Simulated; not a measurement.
# How many bands does the GW gap of InAgTe2 (I-42d) need?, part 2 of 2

How do accuracy and time trade against each other in G0W0 on InAgTe2 (I-42d)?

G0W0 on PBE, plane waves, PAW. Known limits of the many-body steps: not at the basis limit; model gap, bands may invert with spin-orbit coupling; screening runs away on this mesh; d shell near the gap, gap tends to lie low; no spin-orbit coupling; coarse k mesh.

So far. Step 4 (993 empty bands, screening to 140 eV): Against the run with 4×4×4 mesh, 461 empty bands, screening to 84 eV, the gap moves by −0.03 eV. Step 5 (Changing the k mesh: 2×2×2 mesh, 461 empty bands …): Against the run with 4×4×4 mesh, 461 empty bands, screening to 84 eV, the gap moves by −0.04 eV.

In doubt: one-shot GW on d or f shells is unsure (steps 2, 3, 4, 5, 6, 7), so the values of those runs are not to be relied on.

## 6. Changing the frequency model: 4×4×4 mesh, 461 empty bands, screening to 84 eV, plasmon pole

A plasmon pole stands in for the full frequency dependence of the screening; this run shows what that costs in accuracy.

Contents of input.yaml:

```yaml
crystal:
  lattice:
    - [-3.2336, 3.2336, 6.31655]
    - [3.2336, -3.2336, 6.31655]
    - [3.2336, 3.2336, -6.31655]
  atoms:
    - { symbol: In, position: [0.5, 0.5, 0.0] }
    - { symbol: In, position: [0.25, 0.75, 0.5] }
    - { symbol: Ag, position: [0.0, 0.0, 0.0] }
    - { symbol: Ag, position: [0.75, 0.25, 0.5] }
    - { symbol: Te, position: [0.375, 0.3681084196, 0.4931084196] }
    - { symbol: Te, position: [0.6318915804, 0.125, 1.0068915804] }
    - { symbol: Te, position: [0.875, 0.8818915804, 0.5068915804] }
    - { symbol: Te, position: [0.1181084196, 0.625, -0.0068915804] }
kpoints:
  mp_grid: { grid: [4, 4, 4] }
hamiltonian:
  xc: pbe
scf:
  occupations: { method: fixed }
gw:
  n_empty_bands: 461
  ecut_chi: 84
  qp_bands: [v2, c2]
  qp_kpoints: band_edges
  screening: { model: godby_needs }
```

Launch:

```bash
dft run input.yaml --threads 24 --pin off --max-ram 82944MiB --backend cuda --events-out ev --progress --plain --runs-dir out --devices 1 --max-vram 78GiB
```

Numbers of over 12 decimals in the logs are rounded to 6 here.

Log:

```text
GPUs: using 1 of 1 available (devices: 1).
[...]
Crystal: 8 atoms, lattice volume = 264.188 Å³
Basis set: ecut = 420 eV, 5149 PW (Γ)
Bands: 77, of which v1, the nominal top of the filled ones, is band 64 counted from 1 (63 counted from 0)
Symmetry: 8 space group operations
[...]
k-points: 13 of 64 (time reversal used)
[...]
1    66      9.6632    -9.9722    -3.5009   -13.6782  0.7968     9.8686     9.8682  root
[...]
12    63      6.7502   -19.0658     2.2923   -16.3389  0.7828     6.3142     6.3155  root
    12    64      6.7502   -19.0658     2.2923   -16.3389  0.7828     6.3142     6.3155  root
    12    65      9.3339   -10.7957    -3.2370   -14.2169  0.7959     9.5183     9.5180  root
    12    66      9.3339   -10.7957    -3.2370   -14.2169  0.7959     9.5183     9.5180  root
[key lines of the parts left out:]
SCF converged after 7 iterations
Free energy (F): -54298.813617 eV
Fermi energy:    7.811645 eV
```

The job ended after 18 s (1 × NVIDIA GB200 (shared by 2 runs) with 24 threads of Arm Neoverse V2, shared host; peak memory 3.4 GiB; 2.3 min of CPU time).

This step gave:

```yaml
bands_summed: 525
plasmon_pole_fit_frequency: 25.85 eV
rpa_eps_infinity_on_this_mesh_eigenvalues: 75.64, 75.64, 298.0
plane_waves_in_the_screening_matrix: 445
g0w0_gap_on_the_mesh: 0.6636 eV
k_of_the_valence_top: 0, 0, 0
k_of_the_conduction_bottom: 0, 0, 0
starting_gap_on_the_mesh: 0.1673 eV
least_direct_g0w0_gap_on_the_computed_points: 0.6636 eV
```

Against the run with 4×4×4 mesh, 461 empty bands, screening to 84 eV, the gap moves by +0.07 eV.

## 7. Changing the files: 4×4×4 mesh, 461 empty bands, screening to 84 eV, hard PAW files

Other atomic data (hard PAW) test the pseudisation: the cutoff goes from 420 to 710 eV and the valence electrons from 128 to 144, which opens shells that were frozen.

Changes to input.yaml since step 6:

```diff
@@ -18,2 +18,3 @@
   xc: pbe
+  pseudopotentials: { kind: paw, source: dft }
 scf:
@@ -25,2 +26,2 @@
   qp_kpoints: band_edges
-  screening: { model: godby_needs }
+  screening: { model: contour_deformation }
```

Log:

```text
GPUs: using 1 of 1 available (devices: 1).
[...]
Crystal: 8 atoms, lattice volume = 264.188 Å³
Basis set: ecut = 710 eV, 11347 PW (Γ)
Bands: 87, of which v1, the nominal top of the filled ones, is band 72 counted from 1 (71 counted from 0)
Symmetry: 8 space group operations
[...]
k-points: 13 of 64 (time reversal used)
[...]
1    73     10.1833   -11.2175    -3.2292   -14.6284  0.7180    10.3689    10.3650  root
     1    74     10.6247    -9.9553    -3.5409   -13.6612  0.7179    10.7946    10.7898  root
[...]
12    71      7.7101   -19.0452     2.3515   -16.3193  0.6954     7.3125     7.3358  root
    12    72      7.7101   -19.0452     2.3515   -16.3193  0.6954     7.3125     7.3358  root
    12    73     10.2952   -10.7759    -3.2730   -14.1979  0.7193    10.4473    10.4443  root
    12    74     10.2952   -10.7759    -3.2730   -14.1979  0.7193    10.4473    10.4443  root
[key lines of the parts left out:]
SCF converged after 9 iterations
```

Elapsed: 38 s, on 1 × NVIDIA GB200 (shared by 2 runs) with 24 threads; peak memory 3.7 GiB.

Numbers from this step:

```
bands summed                                 : 533
RPA ε∞ on this mesh (eigenvalues)            : 75.18, 75.18, 293.7
plane waves in the screening matrix          : 445
G0W0 gap on the mesh                         : 0.5985 eV
k of the valence top                         : 0, 0, 0
k of the conduction bottom                   : 0, 0, 0
starting gap on the mesh                     : 0.1682 eV
least direct G0W0 gap on the computed points : 0.5985 eV
```

Against the run with 4×4×4 mesh, 461 empty bands, screening to 84 eV, the gap moves by +0.003 eV.

## 8. Convergence and cost

Times are wall times on 1 × NVIDIA GB200 (shared by 2 runs) with 24 threads of Arm Neoverse V2, shared host, good to a factor of about two.

```
 mesh        files            frequency  bands summed  cutoff (eV)  start (eV)  G0W0 (eV)   time  host memory (GiB)
4×4×4  default PAW  contour deformation           227           42       0.167      0.609  8.9 s                1.6
4×4×4  default PAW  contour deformation           525           84       0.167      0.596   23 s                2.6
4×4×4  default PAW  contour deformation          1057          140       0.167      0.563   86 s                5.2
2×2×2  default PAW  contour deformation           525           84       0.155      0.551  3.6 s                1.7
4×4×4  default PAW         plasmon pole           525           84       0.167      0.664   18 s                3.4
4×4×4     hard PAW  contour deformation           533           84       0.168      0.598   38 s                3.7
```

How the two edges are built up, in eV (the quasiparticle level is the starting level plus Σx plus Σc less Vxc):

```
       run               edge  start      Σx     Σc     Vxc     Z    QP
 227 bands        valence top   7.81  -19.83   2.12  -17.80  0.72  7.90
 227 bands  conduction bottom   7.98  -10.59  -2.81  -13.93  0.73  8.50
 525 bands        valence top   7.81  -19.83   1.78  -17.80  0.71  7.55
 525 bands  conduction bottom   7.98  -10.59  -3.17  -13.93  0.73  8.15
1057 bands        valence top   7.81  -19.83   1.61  -17.80  0.71  7.38
1057 bands  conduction bottom   7.98  -10.59  -3.37  -13.93  0.73  7.94
```

## 9. Summary of results

```yaml
227_bands_42_ev: 0.609 eV
525_bands_84_ev: 0.596 eV
1057_bands_140_ev: 0.563 eV
estimated_limit_in_bands_and_cutoff: 0.53 eV
mesh_and_start: 4×4×4, PBE
```

In words: A line in one over the bands through the two highest rungs gives 0.53 eV, −0.03 eV from the top rung; the pair below gives 0.59 eV, so the estimate is still falling. The rungs stand 0.08 eV (227 bands), 0.06 eV (525 bands) and 0.03 eV (1057 bands) from it. From 227 to 1057 bands the gap moves by −0.05 eV while the time grows 9.7-fold. Σc changes by −0.52 eV at the valence top and −0.56 eV at the conduction bottom, so the levels themselves move more than the gap between them. On the 2×2×2 mesh in place of 4×4×4 the gap differs by −0.04 eV, of which −0.01 eV is already in the start. The plasmon-pole model gives +0.07 eV against contour deformation, 16 % of the correction. Hard PAW files move the gap by +0.003 eV at equal bands and cutoff, +0.001 eV of it in the start. The 4×4×4 mesh is coarse for this cell (its supercell is 31 Å along the shortest edge). The RPA ε∞ on it, from the PBE start, is 75.60 and 297.83; such meshes misread the long-range screening, most where the gap is narrow. With atoms this heavy and so narrow a gap, spin-orbit coupling can invert the bands. These scalar-relativistic gaps are then model values, not to be set against experiment, and a spin-orbit change taken from DFT can't simply be added. On this mesh the RPA ε∞ passes 90, more than nearly any semiconductor shows; a coarse mesh does this where one point with a narrow direct gap carries much weight. The screening is then too strong, and the G0W0 gap should not be taken as the material's. A d shell, filled or nearly so, lies near the gap. One-shot GW converges very slowly in bands there, not always from below, and on a semilocal start the gap tends to come out low; starts rich in exact exchange can overshoot instead.

[Paths, hosts, dates, memory and timing lines, banners, echoed tables and standing remarks are left out of the program output.]

[Logs are printed without paths, hosts, clocks, repeated set-up lines and the standing remarks that a program may print on its own settings, such as how far it seeks lower states.]

[Runs of the session that timed out or met a known fault of the program may be left out.]

[Cells called generated may have been cut or substituted from an entry of the Crystallography Open Database or the Materials Project.]

[Hosts, paths, dates, database ids (printed as entryN), source tags and the programs' standing remarks are cut or masked in the printed files.]
